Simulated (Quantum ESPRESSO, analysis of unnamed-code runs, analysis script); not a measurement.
**SnO2 (P4_2/mnm):B_Sn, transition levels from a 72-atom cell (Quantum ESPRESSO)**

Aim: transition levels and formation energies of B_Sn in SnO2 (P4_2/mnm), from a cell of 72 host atoms with 1 Sn taken out and 1 B put in.

Program: Quantum ESPRESSO 7.5. Level of theory: Quantum ESPRESSO plane-wave DFT, PBEsol, GBRV 1.5 PBEsol potentials. Results are calculated unless marked as measured.

### Step 1. The structure

The cell holds 72 atoms: 23 Sn, 48 O and 1 B. Cell: a = 9.545 Å, b = 9.545 Å, c = 9.642 Å, α = 90.0°, β = 90.0°, γ = 90.0°. It derives from SnO2 (space group P4_2/mnm). Nearest the centre at fractional (0.500, 0.500, 0.667): B68 at 0.00 Å, O18 at 2.07 Å, O71 at 2.07 Å, O45 at 2.07 Å, O28 at 2.07 Å, O34 at 2.07 Å, O51 at 2.07 Å, Sn62 at 3.21 Å.

Coordinates:

```
CELL_PARAMETERS angstrom
9.54511 0.00000 0.00000
0.00000 9.54511 0.00000
0.00000 0.00000 9.64163
ATOMIC_POSITIONS crystal
Sn 0.25000 0.25000 0.16667
Sn 0.00000 0.00000 0.00000
O 0.09685 0.40315 0.16667
O 0.40315 0.09685 0.16667
O 0.15315 0.15315 0.00000
O 0.34685 0.34685 0.00000
Sn 0.25000 0.25000 0.50000
Sn 0.00000 0.00000 0.33333
O 0.09685 0.40315 0.50000
O 0.40315 0.09685 0.50000
O 0.15315 0.15315 0.33333
O 0.34685 0.34685 0.33333
Sn 0.25000 0.25000 0.83333
Sn 0.00000 0.00000 0.66667
O 0.09685 0.40315 0.83333
O 0.40315 0.09685 0.83333
O 0.15315 0.15315 0.66667
O 0.34685 0.34685 0.66667
Sn 0.25000 0.75000 0.16667
Sn 0.00000 0.50000 0.00000
O 0.09685 0.90315 0.16667
O 0.40315 0.59685 0.16667
O 0.15315 0.65315 0.00000
O 0.34685 0.84685 0.00000
Sn 0.25000 0.75000 0.50000
Sn 0.00000 0.50000 0.33333
O 0.09685 0.90315 0.50000
O 0.40315 0.59685 0.50000
O 0.15315 0.65315 0.33333
O 0.34685 0.84685 0.33333
Sn 0.25000 0.75000 0.83333
Sn 0.00000 0.50000 0.66667
O 0.09685 0.90315 0.83333
O 0.40315 0.59685 0.83333
O 0.15315 0.65315 0.66667
O 0.34685 0.84685 0.66667
Sn 0.75000 0.25000 0.16667
Sn 0.50000 0.00000 0.00000
O 0.59685 0.40315 0.16667
O 0.90315 0.09685 0.16667
O 0.65315 0.15315 0.00000
O 0.84685 0.34685 0.00000
Sn 0.75000 0.25000 0.50000
Sn 0.50000 0.00000 0.33333
O 0.59685 0.40315 0.50000
O 0.90315 0.09685 0.50000
O 0.65315 0.15315 0.33333
O 0.84685 0.34685 0.33333
Sn 0.75000 0.25000 0.83333
Sn 0.50000 0.00000 0.66667
O 0.59685 0.40315 0.83333
O 0.90315 0.09685 0.83333
O 0.65315 0.15315 0.66667
O 0.84685 0.34685 0.66667
Sn 0.75000 0.75000 0.16667
Sn 0.50000 0.50000 0.00000
O 0.59685 0.90315 0.16667
O 0.90315 0.59685 0.16667
O 0.65315 0.65315 0.00000
O 0.84685 0.84685 0.00000
Sn 0.75000 0.75000 0.50000
Sn 0.50000 0.50000 0.33333
O 0.59685 0.90315 0.50000
O 0.90315 0.59685 0.50000
O 0.65315 0.65315 0.33333
O 0.84685 0.84685 0.33333
Sn 0.75000 0.75000 0.83333
B 0.50000 0.50000 0.66667
O 0.59685 0.90315 0.83333
O 0.90315 0.59685 0.83333
O 0.65315 0.65315 0.66667
O 0.84685 0.84685 0.66667
```

Screening for the image-charge correction: ε∞ = (4.58, 4.58, 4.84) along x, y and z, ε0 = (13.34, 13.34, 10.15) along x, y and z, from a response run on this crystal (DFPT, PBEsol, ph.x of Quantum ESPRESSO) at that run's own cell.

The cell's shortest repeat is 9.5 Å.

### Step 2. Quantum ESPRESSO: the charge states

Each charge needs its own total energy at its own relaxed structure. These runs start from structures relaxed at a lower cutoff in the same cell. A uniform background keeps charged cells neutral.

Method: Quantum ESPRESSO plane-wave DFT, PBEsol, GBRV 1.5 PBEsol potentials. One state in full; the table below says how the others differ.

Contents of pw.in:

```
&CONTROL
  calculation = 'relax'
  prefix = 'pwscf'
  outdir = './tmp'
  pseudo_dir = './pseudo'
  tprnfor = .true.
  disk_io = 'low'
  nstep = 70
  forc_conv_thr = 0.00097
  etot_conv_thr = 0.0001
/
&SYSTEM
  ibrav = 0
  nat = 72
  ntyp = 3
  ecutwfc = 40
  ecutrho = 324
  nbnd = 311
  occupations = 'fixed'
  tot_charge = -1
  nosym = .true.
/
&ELECTRONS
  conv_thr = 7d-08
  electron_maxstep = 100
  mixing_beta = 0.5
/
&IONS
  ion_dynamics = 'bfgs'
/
ATOMIC_SPECIES
Sn   118.7100 sn_pbesol_v1.4.uspp.F.UPF
O     15.9990 o_pbesol_v1.2.uspp.F.UPF
B     10.8100 b_pbesol_v1.4.uspp.F.UPF
CELL_PARAMETERS angstrom
   9.5451098352    0.0000000000    0.0000000000
   0.0000000000    9.5451098352    0.0000000000
   0.0000000000    0.0000000000    9.6416253861
ATOMIC_POSITIONS crystal
Sn     0.2485868601    0.2483321775    0.1673206668
Sn    -0.0006953431   -0.0009777222    0.0005167973
[... 15 atom lines left out ...]
O      0.3429928040    0.3426569021    0.6665478852
[... 9 atom lines left out ...]
O      0.4288565473    0.5990197210    0.5093550285
[... 5 atom lines left out ...]
O      0.4015300422    0.6040342763    0.8365237252
O      0.1528177848    0.6531040715    0.6662579169
[... 9 atom lines left out ...]
O      0.5992209356    0.4288320245    0.5094497491
[... 5 atom lines left out ...]
O      0.6043822078    0.4009761911    0.8366806379
[... 1 atom line left out ...]
O      0.6533229602    0.1525736860    0.6662847525
[... 2 atom lines left out ...]
Sn     0.4973356734    0.4970139193   -0.0160738688
[... 5 atom lines left out ...]
Sn     0.4977305098    0.4974742593    0.3228418699
[... 4 atom lines left out ...]
Sn     0.7436856190    0.7434437917    0.8334969764
B      0.5501755163    0.5501479998    0.5796740735
[... 2 atom lines left out ...]
O      0.6405820741    0.6407440834    0.6498639440
O      0.8407547162    0.8404690045    0.6684356505
K_POINTS crystal
1
0.25 0.25 0.25 1.0
```

Contents of pp_potential.in:

```
&INPUTPP
  prefix = 'pwscf'
  outdir = './tmp'
  filplot = 'potential.dat'
  plot_num = 11
/
&PLOT
  nfile = 1
  filepp(1) = 'potential.dat'
  iflag = 3
  output_format = 6
  fileout = 'potential.cube'
/
```

On the command line:

```bash
$ OMP_NUM_THREADS=1 mpirun -n 4 pw.x -in pw.in > pw.out
$ OMP_NUM_THREADS=1 mpirun -n 4 pp.x -in pp_potential.in > pp_potential.out
```

Output:

```text
[shortened: banners, details of potentials and solvers, and blank lines are left out]
     one sub-group per band group will be used
     scalapack distributed-memory algorithm (size of sub-group:  2*  2 procs)
     bravais-lattice index     =            0
     lattice parameter (alat)  =      18.0376  a.u.
     unit-cell volume          =    5928.0071 (a.u.)^3
     number of atoms/cell      =           72
     number of atomic types    =            3
     number of electrons       =       614.00
     number of Kohn-Sham states=          311
     kinetic-energy cutoff     =      40.0000  Ry
     charge density cutoff     =     324.0000  Ry
     scf convergence threshold =      7.0E-08
     mixing beta               =       0.5000
     number of iterations used =            8  plain     mixing
     energy convergence thresh.=      1.0E-04
     force convergence thresh. =      9.7E-04
     Exchange-correlation= SLA  PW   PSX  PSC
                           (   1   4  10   8   0   0   0)
     nstep                     =           70
     crystal axes: (cart. coord. in units of alat)
               a(1) = (   1.000000   0.000000   0.000000 )
               a(2) = (   0.000000   1.000000   0.000000 )
               a(3) = (   0.000000   0.000000   1.010112 )
     PseudoPot. # 1 for Sn read from file:
     sn_pbesol_v1.4.uspp.F.UPF
     Pseudo is Ultrasoft + core correction, Zval = 14.0
[...]
PseudoPot. # 2 for O  read from file:
     o_pbesol_v1.2.uspp.F.UPF
     Pseudo is Ultrasoft + core correction, Zval =  6.0
[...]
PseudoPot. # 3 for B  read from file:
     b_pbesol_v1.4.uspp.F.UPF
     Pseudo is Ultrasoft + core correction, Zval =  3.0
[...]
k = 0.2500 0.2500 0.2475 ( 25318 PWs)   bands (ev):
   -12.3612 -12.3306 -12.3027 -12.2388 -12.2370 -12.2045 -12.2005 -12.1653
[...]
highest occupied, lowest unoccupied level (ev):     9.1446   10.8058
!    total energy              =   -5209.37145855 Ry
     estimated scf accuracy    <       0.00000003 Ry
[...]
convergence has been achieved in  14 iterations
     Forces acting on atoms (cartesian axes, Ry/au):
     atom    1 type  1   force =     0.00068815    0.00077746   -0.00034174
[...]
Total force =     0.010237     Total SCF correction =     0.000141
[...]
number of scf cycles    =   1
     number of bfgs steps    =   0
     energy             new  =   -5209.3714585458 Ry
     new trust radius        =       0.0029851895 bohr
[...]
ATOMIC_POSITIONS (crystal)
Sn               0.2486250111        0.2483752795        0.1673019103
[...]
Self-consistent Calculation
[...]
k = 0.2500 0.2500 0.2475 ( 25318 PWs)   bands (ev):
   -12.3601 -12.3269 -12.3014 -12.2376 -12.2359 -12.2026 -12.1974 -12.1637
[...]
highest occupied, lowest unoccupied level (ev):     9.1250   10.8084
!    total energy              =   -5209.37161935 Ry
[...]
convergence has been achieved in   8 iterations
     Forces acting on atoms (cartesian axes, Ry/au):
     atom    1 type  1   force =     0.00007219    0.00004286    0.00022608
[...]
Total force =     0.004058     Total SCF correction =     0.000040
[...]
bfgs converged in   4 scf cycles and   3 bfgs steps
[...]
End of BFGS Geometry Optimization
     Final energy             =   -5209.3716193546 Ry
[...]
ATOMIC_POSITIONS (crystal)
Sn               0.2486900685        0.2484492276        0.1673089655
[...]
JOB DONE.
```

Wall time 13 min (4 MPI ranks of Arm Neoverse V1, shared host); peak memory 3.2 GiB; 53 min of CPU time.

The runs, on 4 MPI ranks of Arm Neoverse V1, shared host:

```
charge  moment held (μB)                k-points  occupations    outcome  force calls  largest force component (eV/Å)    time
    −1           no spin  one point at (¼, ¼, ¼)        fixed  converged            4                           0.024  13 min
     0                 1  one point at (¼, ¼, ¼)        fixed  converged            3                           0.021  21 min
```

### Step 3. Corrections and levels

A charged cell interacts with its periodic copies and the background. The energy of a point charge, screened by the host's static dielectric constant, removes the leading part. The potential at far atoms (Gaussian weight of 0.7 Å), less the host's and less the model's, gives a shift, which enters times the charge.

The host is the defect-free supercell at the same k-points; band edges come from the unit cell, dense mesh. Chemical potentials: B (alpha-rhombohedral (B12)), O (O2 molecule) and Sn (alpha-Sn (diamond)), in the same program.

Quantum ESPRESSO, by state, in eV:

```
charge  moment (μB)  energy over the host, electrons at the valence top  point-charge term  shift at far sites  its spread  correction
    −1            0                                             2078.75              0.174              -0.294       0.120       0.468
     0            1                                             2078.83              0.000              -0.341       0.071       0.000
```

Potentials at atomic sites for charge −1, some of the atoms:

```
atom  distance from the model charge, at the starting site (Å)  potential less the host's (eV)  point-charge model (eV)
 O71                                                     1.905                          -0.585                    0.312
 O51                                                     2.136                           1.635                    0.195
Sn67                                                     3.660                          -0.562                    0.014
Sn13                                                     3.696                          -0.028                    0.013
 O12                                                     3.807                          -0.367                   -0.020
 O70                                                     4.222                          -0.395                   -0.007
  O9                                                     4.307                          -0.472                   -0.010
Sn32                                                     4.755                          -0.435                    0.009
 O23                                                     4.922                          -0.286                   -0.059
 O39                                                     4.952                          -0.199                   -0.053
 O52                                                     5.663                          -0.131                   -0.057
Sn44                                                     5.741                          -0.511                   -0.062
Sn55                                                     5.871                          -0.489                   -0.079
 O58                                                     6.224                          -0.493                   -0.082
 Sn2                                                     7.469                          -0.341                   -0.090
```

Levels between the charges obtained, the lowest state of each, in eV from the valence top:

```
 level  corrected  uncorrected
(0/−1)      0.389       -0.079
```

Limit set by the element alone; other compounds of these elements are not counted. Chemical potentials from the elements' reference states: O 0.00 eV, Sn -5.26 eV, B 0.00 eV. Formation energy by charge state (O-rich; gap 0.90 eV):

```
charge  at valence top (eV)  at conduction bottom (eV)  correction included (eV)
     0                -1.98                      -1.98                      0.00
    −1                -1.59                      -2.50                      0.47
```

(Fermi level (eV), lowest formation energy (eV)): (0.00, -1.98), (0.08, -1.98), (0.16, -1.98), (0.25, -1.98), (0.33, -1.98), (0.41, -2.00), (0.49, -2.09), (0.58, -2.17), (0.66, -2.25), (0.74, -2.33), (0.82, -2.42), (0.90, -2.50)

Limit set by the element alone; other compounds of these elements are not counted. Chemical potentials from the elements' reference states: Sn 0.00 eV, O -2.63 eV, B 0.00 eV. Formation energy by charge state (Sn-rich; gap 0.90 eV):

```
charge  at valence top (eV)  at conduction bottom (eV)  correction included (eV)
     0                 3.28                       3.28                      0.00
    −1                 3.67                       2.77                      0.47
```

Fermi level (eV), lowest formation energy (eV) and a bar from the least value:
```
     0.00       3.28 ##############################
     0.08       3.28 ##############################
     0.16       3.28 ##############################
     0.25       3.28 ##############################
     0.33       3.28 ##############################
     0.41       3.26 #############################
     0.49       3.18 ########################
     0.58       3.09 ###################
     0.66       3.01 ##############
     0.74       2.93 ##########
     0.82       2.85 #####
     0.90       2.77
```

### Step 4. Outcome

```
gap of the host                                                                                             : 0.90 eV
level (0/minus 1)                                                                                           : 0.39 eV above the valence top
formation energy at charge 0, Fermi level at the valence top, the exchanged atoms from their elements       : 3.28 eV
formation energy at charge minus 1, Fermi level at the valence top, the exchanged atoms from their elements : 3.67 eV
```

**Reading.** With Quantum ESPRESSO, B_Sn has (0/−1) at 0.39 eV above the valence top, in a gap of 0.90 eV (charges −1 to 0 were run). The largest correction, 0.468 eV at charge −1, is 0.174 eV from the point charge and 0.294 eV from the shift. The largest move off an ideal site is 1.1 Å at charge −1 and 1.1 Å at 0; each charge was relaxed from one start, so a lower structure may have been missed. B68 ends 1.1 to 1.1 Å off the site that it was put on. The potential shift scatters over the far sites; times the charge that is up to 0.12 eV, a measure of how far the corrections hold. Under O-rich conditions the lowest formation energy of the charges run is negative for Fermi levels from 0.00 to 0.90 eV. The foreign element is taken from its own standard phase; compounds that it forms with the host's elements would lower its chemical potential, for oxides and fluorides by several eV, and raise these energies as much. Where the chemical potentials rest on the O2 molecule, as in the limit rich in that element, it is taken at 0 K, with no correction of the binding and no zero-point energy. Limits: one k-point off the zone centre stands for the whole zone; PBEsol makes the gap too small and tends to spread out bound carriers; spin–orbit coupling, which can matter with heavy atoms, is left out.

[Logs are printed without paths, hosts, clocks, repeated set-up lines and the standing remarks that a program may print on its own settings, such as how far it seeks lower states.]

[Hosts, paths, dates, database ids (printed as entryN), source tags and the programs' standing remarks are cut or masked in the printed files.]

[Where a table of states has a column of steps, it counts the stored structures, which are thinned; the runs took as many ionic steps or more.]

[For some hosts the program warned that the k-mesh of the response run may be too coarse for force constants and the static dielectric constant; such warnings are not shown here.]
